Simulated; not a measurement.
Entries from a set of simulations; values are calculated unless marked as measured.

### InAgTe2 (I-42d): spin-orbit coupling beyond the local functionals

Symmetry: I-42d, No. 122, tetragonal system. The conventional cell has a = 6.467 Å, b = 6.467 Å, c = 12.633 Å, α = 90.00°, β = 90.00°, γ = 90.00°. Nearest to In lie 4 Te at 2.74 Å. Nearest to Ag lie 4 Te at 2.82 Å. Nearest to Te lie 2 In at 2.74 Å and 2 Ag at 2.82 Å. Farther neighbours and most contacts between anions are not listed.

```xyz
8
Lattice="-3.2336 3.2336 6.3166 3.2336 -3.2336 6.3166 3.2336 3.2336 -6.3166" Properties=species:S:1:pos:R:3 pbc="T T T"
In    0.0000    0.0000    6.3166
In    3.2336    0.0000    3.1583
Ag    0.0000    0.0000    0.0000
Ag    0.0000    3.2336    3.1583
Te    1.6931    1.6168    1.5791
Te    1.6168    4.7741   -1.5791
Te    1.5405    1.6168    7.8957
Te    1.6168   -1.5405    4.7374
```

```yaml
method: DFT, HSE06 with spin-orbit coupling, plane waves, PAW; PAW set soft_1 (and 1 further level or step)
program: unnamed code
settings_of_one_run: cutoff 420 eV, 4×4×4 k-mesh, smearing width 0.02 eV, PAW set soft 1
cost: 2 runs, 16 min in all on 1 × NVIDIA H100 80GB HBM3 (shared by 6 runs) with 3 threads of AMD EPYC 7R13 (Zen 3), shared host (the runs of this entry)
notes: The program’s warnings: device shed. The cell and positions come from the Crystallography Open Database and are kept as given unless a step says otherwise.
hse06: 1.28 eV
hse06_soc: 1.04 eV
```

Spin-orbit coupling changes the gap by −0.24 eV and the least direct gap by −0.24 eV.

[Paths, hosts, dates, memory and timing lines, banners, echoed tables and standing remarks are left out of the program output.]

[Logs are printed without paths, hosts, clocks, repeated set-up lines and the standing remarks that a program may print on its own settings, such as how far it seeks lower states.]

[Runs of the session that timed out or met a known fault of the program may be left out.]

[Cells called generated may have been cut or substituted from an entry of the Crystallography Open Database or the Materials Project.]

[Hosts, paths, dates, database ids (printed as entryN), source tags and the programs' standing remarks are cut or masked in the printed files.]
